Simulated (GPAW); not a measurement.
## Cost against accuracy in the optics of ZnS

Aim: to see which settings the spectrum of ZnS depends on, and what each costs. The cell comes from an older database entry, whose edges can differ from later determinations, mostly by under a per cent.

Method: DFT, LDA, plane-wave PAW (GPAW data sets), scalar-relativistic, RPA, optical limit, in GPAW 26.7.0.

The database entry behind the starting cell differs from later determinations by our own check (about 0.1 % short), so it need not match the best structure at ambient conditions.

## (1) Set-up

Symmetry: F-43m, No. 216, cubic system. The conventional cell has a = 5.404 Å, b = 5.404 Å, c = 5.404 Å, α = 90.00°, β = 90.00°, γ = 90.00°. Zn has 4 S at 2.34 Å nearest. Nearest to S lie 4 Zn at 2.34 Å. Farther neighbours and most contacts between anions are not listed.

## (2) Ground state

First the ground state: is it a metal or has it a gap?

This step: DFT, LDA, plane-wave PAW (GPAW data sets), scalar-relativistic, ground state (GPAW 26.7.0).

gs.py reads:

```python
from ase import Atoms
from ase.dft.bandgap import bandgap
from gpaw import GPAW, PW, FermiDirac

atoms = Atoms(['Zn', 'S'],
              cell=[[0.000000000000, 2.702000000000, 2.702000000000],
                    [2.702000000000, 0.000000000000, 2.702000000000],
                    [2.702000000000, 2.702000000000, 0.000000000000]],
              scaled_positions=[[0.750000000000, 0.750000000000, 0.750000000000],
                                [0.000000000000, 0.000000000000, 0.000000000000]],
              pbc=[True, True, True])
atoms.calc = GPAW(mode=PW(500), xc='LDA', kpts={'size': (7, 7, 7), 'gamma': True},
                  occupations=FermiDirac(0.05), maxiter=150, txt='gs.txt')
print('energy (eV)', atoms.get_potential_energy())
print('Fermi level (eV)', atoms.calc.get_fermi_level())
print('valence electrons', atoms.calc.get_number_of_electrons())
print('gap (eV)', bandgap(atoms.calc, output=None)[0])
print('direct gap (eV)', bandgap(atoms.calc, direct=True, output=None)[0])
atoms.calc.write('gs.gpw')
```

The run is started by

```console
$ OMP_NUM_THREADS=1 python gs.py
```

Numbers of over 12 decimals in the logs are rounded to 6 here.

Output:

```text
__  _  _
 | _ |_)|_||  |
 |__||  | ||/\| - 26.7.0

Versions:
  Python: 3.12.14
  ASE:    3.29.0
  Numpy:  2.5.5
  Scipy:  1.18.1
  Libxc:  7.0.0

Input parameters:
  mode=PW(ecut=500.0),
  kpts=MonkhorstPack(size=(7, 7, 7), gamma=True),
  maxiter=150,
  occupations=Occupations(name='fermi-dirac', width=0.05, fixmagmom=False),
  xc=XC(name='LDA')

Diagonalizing LCAO Hamiltonian
Converting LCAO to pw mode

[...]
|          1 |        -2.983 |     2.000 |
|          2 |        -2.983 |     2.000 |
[...]
|         11 |         9.691 |     0.000 |
|         12 |         9.691 |     0.000 |

Gap: 1.860 eV
Transition (v -> c):
  (s=0, k=0, n=8, [0.00, 0.00, 0.00]) -> (s=0, k=0, n=9, [0.00, 0.00, 0.00])
No difference between direct/indirect transitions

--- standard output ---
energy (eV) -8.267197
Fermi level (eV) 4.395373
valence electrons 18.0
gap (eV) 1.859937
direct gap (eV) 1.859937
[key lines of the parts left out:]
Converged in 9 steps
Free energy:      -8.267197
dipole moment: (-14.560054, -14.560054, -14.560054)  # |e|*Ang
```

The job ended after 5 s (1 thread of Arm Neoverse V1, shared host; peak memory 0.13 GiB).

Read-outs, printed or worked out from the files:

| Property | Result |
| --- | --- |
| energy | -8.267 eV |
| Fermi energy | 4.395 eV |
| gap on the k-mesh | 1.860 eV |
| direct gap on the mesh | 1.860 eV |
| electrons | 18 |

There is a gap, 1.86 eV on this mesh (points off the mesh can give less), so no carriers' term is needed.

## (3) Bands for the response

The response needs many more empty bands than the density does.

This step: DFT, LDA, plane-wave PAW (GPAW data sets), scalar-relativistic, bands at fixed density (GPAW 26.7.0).

nscf.py reads:

```python
from ase.dft.bandgap import bandgap
from gpaw import GPAW, FermiDirac

calc = GPAW('gs.gpw').fixed_density(kpts={'size': (11, 11, 11), 'gamma': True}, nbands=46, convergence={'bands': 40},
                                    occupations=FermiDirac(0.001), txt='nscf.txt')
print('gap (eV)', bandgap(calc, output=None)[0])
print('direct gap (eV)', bandgap(calc, direct=True, output=None)[0])
print('top band over the Fermi level (eV)', min(calc.get_eigenvalues(kpt=k)[39] for k in range(len(calc.get_ibz_k_points()))) - calc.get_fermi_level())
calc.write('full.gpw', mode='all')
```

The run is started by

```console
$ OMP_NUM_THREADS=1 python nscf.py
```

Output:

```text
Diagonalizing LCAO Hamiltonian
Converting LCAO to pw mode
convergence criteria:
- Maximum integral of absolute [eigenst]ate change: 4e-08 eV^2 / valence electron
maximum number of iterations: 150

SCF iterations
|iter     |      energy | eigst |  dens |
|iter:   1||             | +3.91 |       |
|iter:   2||             | +2.71 |       |
|iter:   3||             | +1.96 |       |
[...]
|iter:  16||             | -6.64 |       |
|iter:  17||             | -7.13 |       |
|iter:  18||             | -7.64c|       |
SCF steps: 18
  __  _  _
 | _ |_)|_||  |
 |__||  | ||/\| - 26.7.0

Versions:
  Python: 3.12.14
  ASE:    3.29.0
  Numpy:  2.5.5
  Scipy:  1.18.1
  Libxc:  7.0.0

Input parameters:
  mode=PW(ecut=500.0),
  convergence={'bands': 40},
  gpts=array([20, 20, 20]),
  kpts=MonkhorstPack(size=(11, 11, 11), gamma=True),
  maxiter=150,
  nbands=46,
  occupations=Occupations(name='fermi-dirac', width=0.001, fixmagmom=False),
  parallel={},
  xc=XC(name='LDA')

--- standard output ---
gap (eV) 1.859937
direct gap (eV) 1.859937
top band over the Fermi level (eV) 40.766049
```

Elapsed: 62 s, on 1 thread; peak memory 0.19 GiB.

## (4) Dielectric function, RPA

Transitions between filled and empty bands, summed over the zone, give the optical response, so mesh, band count and broadening shape it.

The induced potential is part of this response.

This step: DFT, LDA, plane-wave PAW (GPAW data sets), scalar-relativistic, RPA, optical limit (GPAW 26.7.0).

df.py reads:

```python
from gpaw.response.df import DielectricFunction

df = DielectricFunction('full.gpw', frequencies={'type': 'nonlinear', 'domega0': 0.03, 'omega2': 8},
                        ecut=50,
                        eta=0.15,
                        nbands=40,
                        txt='df.txt')
for direction in ['x']:
    df.get_dielectric_function(xc='RPA', direction=direction, filename=f'df_{direction}.csv')
```

The run is started by

```console
$ OMP_NUM_THREADS=1 python df.py
```

Output:

```text
Using integrator: PointIntegrator
NonLinearFrequencyDescriptor(from 0.000 to 58.501 eV, 485 points)
Nonperiodic BCs:  [False False False]
Using integrator: PointIntegrator
NonLinearFrequencyDescriptor(from 0.000 to 58.501 eV, 485 points)
Nonperiodic BCs:  [False False False]

Calculating chi0 body with:
    Ground state adapter containing:
    Number of spins: 1
    Number of kpoints: 1331
    Number of irreducible kpoints: 56
    Number of completely occupied states: 9
    Number of partially occupied states: 9

    Linear response parametrization:
    q_c: [0.0, 0.0, 0.0]
[...]
Calculating chi0 optical extensions with:
    Ground state adapter containing:
    Number of spins: 1
    Number of kpoints: 1331
    Number of irreducible kpoints: 56
    Number of completely occupied states: 9
    Number of partially occupied states: 9

    Linear response parametrization:
    Number of frequency points: 485
    Planewave cutoff: 50.0
    Number of bands: 40
    Number of planewaves: 27
    Broadening (eta): 0.15
Integrating chi0 head and wings.

Symmetries of q_c:
    Direct symmetries (Uq -> q): 24
    Indirect symmetries (TUq -> q): 24
In total 48 allowed symmetries.

56 groups of equivalent kpoints. 95.792637% reduction.

Integral kind: spectral function wings
```

The job ended after 6.9 s (1 thread; peak memory 0.23 GiB).

This step gave:

* electronic dielectric constant ε∞, mean over x, y and z (by symmetry where fewer were run): 6.038
* main peak of Im epsilon, first axis: 5.778 eV

The Im ε, E ∥ x has structure finer than the step of the table below, so its rows give means over 0.5 eV, whole bins alone (the curve runs from 0 to 14.0 eV). Peaks (eV: height): 3.85: 5.26, 4.52: 7.02, 5.77: 10.5, 7.85: 6.39.

Values under the direct gap are tails of Lorentzian lines. Table of Im ε, E ∥ x by photon energy; means over each step:

photon energy (eV), Im ε, E ∥ x and a bar:
```
      0.5        0.0 
      1.0        0.1 
      1.5        0.2 #
      2.0        0.6 ##
      2.5        1.4 ####
      3.0        1.7 #####
      3.5        2.8 ########
      4.0        4.6 ##############
      4.5        6.2 ###################
      5.0        5.4 #################
      5.5        8.5 ##########################
      6.0        9.8 ##############################
      6.5        7.8 ########################
      7.0        4.8 ###############
      7.5        5.8 ##################
      8.0        5.7 #################
      8.5        4.6 ##############
      9.0        3.4 ##########
      9.5        2.9 #########
     10.0        2.3 #######
     10.5        2.4 #######
     11.0        2.0 ######
     11.5        1.6 #####
     12.0        1.6 #####
     12.5        1.4 ####
     13.0        1.3 ####
     13.5        1.0 ###
```

## (5) Scissors of 0.4 eV

A scissors shift moves all empty bands up rigidly, as a cheap stand-in for the quasiparticle correction.

Changes to df.py since step 4:

```diff
@@ -6,2 +6,3 @@
                         nbands=40,
+                        eshift=0.4,
                         txt='df.txt')
```

The run is started by

```console
$ OMP_NUM_THREADS=1 python df.py
```

Output:

```text
Using integrator: PointIntegrator
NonLinearFrequencyDescriptor(from 0.000 to 58.501 eV, 485 points)
Nonperiodic BCs:  [False False False]
Using integrator: PointIntegrator
NonLinearFrequencyDescriptor(from 0.000 to 58.501 eV, 485 points)
Nonperiodic BCs:  [False False False]

Calculating chi0 body with:
    Ground state adapter containing:
    Number of spins: 1
    Number of kpoints: 1331
    Number of irreducible kpoints: 56
    Number of completely occupied states: 9
    Number of partially occupied states: 9

    Linear response parametrization:
    q_c: [0.0, 0.0, 0.0]
[...]
Calculating chi0 optical extensions with:
    Ground state adapter containing:
    Number of spins: 1
    Number of kpoints: 1331
    Number of irreducible kpoints: 56
    Number of completely occupied states: 9
    Number of partially occupied states: 9

    Linear response parametrization:
    Number of frequency points: 485
    Planewave cutoff: 50.0
    Number of bands: 40
    Number of planewaves: 27
    Broadening (eta): 0.15
Integrating chi0 head and wings.

Symmetries of q_c:
    Direct symmetries (Uq -> q): 24
    Indirect symmetries (TUq -> q): 24
In total 48 allowed symmetries.

56 groups of equivalent kpoints. 95.792637% reduction.

Integral kind: spectral function wings
```

The job ended after 6.9 s (1 thread; peak memory 0.23 GiB).

Read-outs, printed or worked out from the files:

| Quantity | Value |
| --- | --- |
| electronic dielectric constant ε∞, mean over x, y and z (by symmetry where fewer were run) | 5.700 |
| main peak of Im epsilon, first axis | 6.180 eV |

The Im ε has structure finer than the step of the table below, so its rows give means over 0.25 eV, whole bins alone (the curve runs from 0 to 14.0 eV). Peaks (eV: height): base run 3.850: 5.26, 4.516: 7.02, 5.765: 10.5, 7.847: 6.39; scissors of 0.4 eV 4.245: 5.26, 4.887: 7.04, 6.177: 10.5, 8.269: 6.43.

The runs together. Im ε against photon energy; means over each step:

| photon energy (eV) | base run | scissors of 0.4 eV |
| --- | --- | --- |
| 0.25 | 0.0164 | 0.0120 |
| 0.50 | 0.0340 | 0.0246 |
| 0.75 | 0.0545 | 0.0386 |
| 1.00 | 0.0813 | 0.0550 |
| 1.25 | 0.123 | 0.0757 |
| 1.50 | 0.214 | 0.105 |
| 1.75 | 0.542 | 0.158 |
| 2.00 | 0.608 | 0.309 |
| 2.25 | 0.739 | 0.671 |
| 2.50 | 1.64 | 0.564 |
| 2.75 | 1.36 | 1.11 |
| 3.00 | 1.70 | 1.58 |
| 3.25 | 2.07 | 1.46 |
| 3.50 | 2.61 | 1.86 |
| 3.75 | 4.41 | 2.28 |
| 4.00 | 4.47 | 3.09 |
| 4.25 | 5.05 | 4.93 |
| 4.50 | 6.77 | 4.22 |
| 4.75 | 5.44 | 6.03 |
| 5.00 | 5.20 | 6.38 |
| 5.25 | 6.74 | 5.21 |
| 5.50 | 8.37 | 5.54 |
| 5.75 | 10.0 | 7.55 |
| 6.00 | 9.49 | 9.00 |
| 6.25 | 10.0 | 10.00 |
| 6.50 | 7.78 | 9.68 |
| 6.75 | 5.30 | 9.61 |
| 7.00 | 4.59 | 6.49 |
| 7.25 | 5.28 | 4.86 |
| 7.50 | 5.83 | 4.70 |
| 7.75 | 6.04 | 5.71 |
| 8.00 | 5.67 | 5.78 |
| 8.25 | 4.94 | 6.20 |
| 8.50 | 4.55 | 5.24 |
| 8.75 | 4.08 | 4.77 |
| 9.00 | 3.34 | 4.52 |
| 9.25 | 3.31 | 3.67 |
| 9.50 | 2.87 | 3.33 |
| 9.75 | 2.42 | 3.22 |
| 10.00 | 2.30 | 2.66 |
| 10.25 | 2.26 | 2.36 |
| 10.50 | 2.43 | 2.27 |
| 10.75 | 2.26 | 2.35 |
| 11.00 | 2.02 | 2.42 |
| 11.25 | 1.74 | 2.17 |
| 11.50 | 1.65 | 1.91 |
| 11.75 | 1.53 | 1.72 |
| 12.00 | 1.64 | 1.59 |
| 12.25 | 1.63 | 1.56 |
| 12.50 | 1.39 | 1.68 |
| 12.75 | 1.34 | 1.55 |
| 13.00 | 1.26 | 1.35 |
| 13.25 | 1.17 | 1.32 |
| 13.50 | 0.971 | 1.24 |
| 13.75 | 1.03 | 1.08 |

ε∞ goes from 6.04 to 5.70 and the main peak goes from 5.78 to 6.18 eV, at about the same cost with the bands' step included (this step alone took 6.9 s, against 6.9 s).

## (6) Scissors of 0.8 eV

Changes to df.py since step 5:

```diff
@@ -6,3 +6,3 @@
                         nbands=40,
-                        eshift=0.4,
+                        eshift=0.8,
                         txt='df.txt')
```

The run is started by

```console
$ OMP_NUM_THREADS=1 python df.py
```

Output:

```text
Using integrator: PointIntegrator
NonLinearFrequencyDescriptor(from 0.000 to 58.501 eV, 485 points)
Nonperiodic BCs:  [False False False]
Using integrator: PointIntegrator
NonLinearFrequencyDescriptor(from 0.000 to 58.501 eV, 485 points)
Nonperiodic BCs:  [False False False]

Calculating chi0 body with:
    Ground state adapter containing:
    Number of spins: 1
    Number of kpoints: 1331
    Number of irreducible kpoints: 56
    Number of completely occupied states: 9
    Number of partially occupied states: 9

    Linear response parametrization:
    q_c: [0.0, 0.0, 0.0]
[...]
Calculating chi0 optical extensions with:
    Ground state adapter containing:
    Number of spins: 1
    Number of kpoints: 1331
    Number of irreducible kpoints: 56
    Number of completely occupied states: 9
    Number of partially occupied states: 9

    Linear response parametrization:
    Number of frequency points: 485
    Planewave cutoff: 50.0
    Number of bands: 40
    Number of planewaves: 27
    Broadening (eta): 0.15
Integrating chi0 head and wings.

Symmetries of q_c:
    Direct symmetries (Uq -> q): 24
    Indirect symmetries (TUq -> q): 24
In total 48 allowed symmetries.

56 groups of equivalent kpoints. 95.792637% reduction.

Integral kind: spectral function wings
```

The job ended after 6.8 s (1 thread; peak memory 0.22 GiB).

This step gave:

```
electronic dielectric constant ε∞, mean over x, y and z (by symmetry where fewer were run) : 5.414
main peak of Im epsilon, first axis                                                        : 6.581 eV
```

The Im ε has structure finer than the step of the table below, so its rows give means over 0.5 eV, whole bins alone (the curve runs from 0 to 14.0 eV). Peaks (eV: height): base run 3.85: 5.26, 4.52: 7.02, 5.77: 10.5, 7.85: 6.39; scissors of 0.8 eV 4.65: 5.26, 5.32: 7.02, 6.60: 10.5, 8.64: 6.40.

The runs together. Im ε against photon energy; means over each step:

| photon energy (eV) | base run | scissors of 0.8 eV |
| --- | --- | --- |
| 0.5 | 0.0343 | 0.0189 |
| 1.0 | 0.0830 | 0.0409 |
| 1.5 | 0.245 | 0.0716 |
| 2.0 | 0.618 | 0.133 |
| 2.5 | 1.37 | 0.474 |
| 3.0 | 1.68 | 0.787 |
| 3.5 | 2.80 | 1.53 |
| 4.0 | 4.59 | 2.02 |
| 4.5 | 6.23 | 3.91 |
| 5.0 | 5.44 | 5.02 |
| 5.5 | 8.45 | 5.90 |
| 6.0 | 9.82 | 6.40 |
| 6.5 | 7.80 | 9.45 |
| 7.0 | 4.76 | 9.69 |
| 7.5 | 5.78 | 5.89 |
| 8.0 | 5.65 | 5.15 |
| 8.5 | 4.59 | 6.00 |
| 9.0 | 3.44 | 5.09 |
| 9.5 | 2.88 | 4.17 |
| 10.0 | 2.30 | 3.30 |
| 10.5 | 2.37 | 2.55 |
| 11.0 | 2.00 | 2.31 |
| 11.5 | 1.63 | 2.32 |
| 12.0 | 1.62 | 1.84 |
| 12.5 | 1.43 | 1.58 |
| 13.0 | 1.27 | 1.63 |
| 13.5 | 1.01 | 1.35 |

ε∞ goes from 6.04 to 5.41 and the main peak goes from 5.78 to 6.58 eV, at about the same cost with the bands' step included (this step alone took 6.8 s, against 6.9 s).

## (7) Scissors of 1.2 eV

Changes to df.py since step 6:

```diff
@@ -6,3 +6,3 @@
                         nbands=40,
-                        eshift=0.8,
+                        eshift=1.2,
                         txt='df.txt')
```

The run is started by

```console
$ OMP_NUM_THREADS=1 python df.py
```

Output:

```text
Using integrator: PointIntegrator
NonLinearFrequencyDescriptor(from 0.000 to 58.501 eV, 485 points)
Nonperiodic BCs:  [False False False]
Using integrator: PointIntegrator
NonLinearFrequencyDescriptor(from 0.000 to 58.501 eV, 485 points)
Nonperiodic BCs:  [False False False]

Calculating chi0 body with:
    Ground state adapter containing:
    Number of spins: 1
    Number of kpoints: 1331
    Number of irreducible kpoints: 56
    Number of completely occupied states: 9
    Number of partially occupied states: 9

    Linear response parametrization:
    q_c: [0.0, 0.0, 0.0]
[...]
Calculating chi0 optical extensions with:
    Ground state adapter containing:
    Number of spins: 1
    Number of kpoints: 1331
    Number of irreducible kpoints: 56
    Number of completely occupied states: 9
    Number of partially occupied states: 9

    Linear response parametrization:
    Number of frequency points: 485
    Planewave cutoff: 50.0
    Number of bands: 40
    Number of planewaves: 27
    Broadening (eta): 0.15
Integrating chi0 head and wings.

Symmetries of q_c:
    Direct symmetries (Uq -> q): 24
    Indirect symmetries (TUq -> q): 24
In total 48 allowed symmetries.

56 groups of equivalent kpoints. 95.792637% reduction.

Integral kind: spectral function wings
```

Wall time 7.2 s (1 thread); peak memory 0.22 GiB.

Read-outs, printed or worked out from the files:

```
electronic dielectric constant ε∞, mean over x, y and z (by symmetry where fewer were run) : 5.164
main peak of Im epsilon, first axis                                                        : 6.982 eV
```

The Im ε has structure finer than the step of the table below, so its rows give means over 0.5 eV, whole bins alone (the curve runs from 0 to 14.0 eV). Peaks (eV: height): base run 3.85: 5.26, 4.52: 7.02, 5.77: 10.5, 7.85: 6.39; scissors of 1.2 eV 5.71: 7.04, 6.99: 10.5, 9.09: 6.43.

The runs together. Table of Im ε by photon energy; means over each step:

| photon energy (eV) | base run | scissors of 1.2 eV |
| --- | --- | --- |
| 0.5 | 0.0343 | 0.0149 |
| 1.0 | 0.0830 | 0.0317 |
| 1.5 | 0.245 | 0.0530 |
| 2.0 | 0.618 | 0.0856 |
| 2.5 | 1.37 | 0.162 |
| 3.0 | 1.68 | 0.552 |
| 3.5 | 2.80 | 1.03 |
| 4.0 | 4.59 | 1.51 |
| 4.5 | 6.23 | 2.20 |
| 5.0 | 5.44 | 4.28 |
| 5.5 | 8.45 | 5.54 |
| 6.0 | 9.82 | 5.54 |
| 6.5 | 7.80 | 7.05 |
| 7.0 | 4.76 | 9.66 |
| 7.5 | 5.78 | 9.37 |
| 8.0 | 5.65 | 5.26 |
| 8.5 | 4.59 | 5.41 |
| 9.0 | 3.44 | 5.98 |
| 9.5 | 2.88 | 4.88 |
| 10.0 | 2.30 | 3.95 |
| 10.5 | 2.37 | 3.22 |
| 11.0 | 2.00 | 2.45 |
| 11.5 | 1.63 | 2.35 |
| 12.0 | 1.62 | 2.25 |
| 12.5 | 1.43 | 1.77 |
| 13.0 | 1.27 | 1.59 |
| 13.5 | 1.01 | 1.59 |

ε∞ goes from 6.04 to 5.16 and the main peak goes from 5.78 to 6.98 eV, at about the same cost with the bands' step included (this step alone took 7.2 s, against 6.9 s).

[end of part 1 of 2]

[Machine, clock and banner lines and Python warnings are left out of the logs.]

[Logs are printed without paths, hosts, clocks, repeated set-up lines and the standing remarks that a program may print on its own settings, such as how far it seeks lower states.]

[Hosts, paths, dates, database ids (printed as entryN), source tags and the programs' standing remarks are cut or masked in the printed files.]
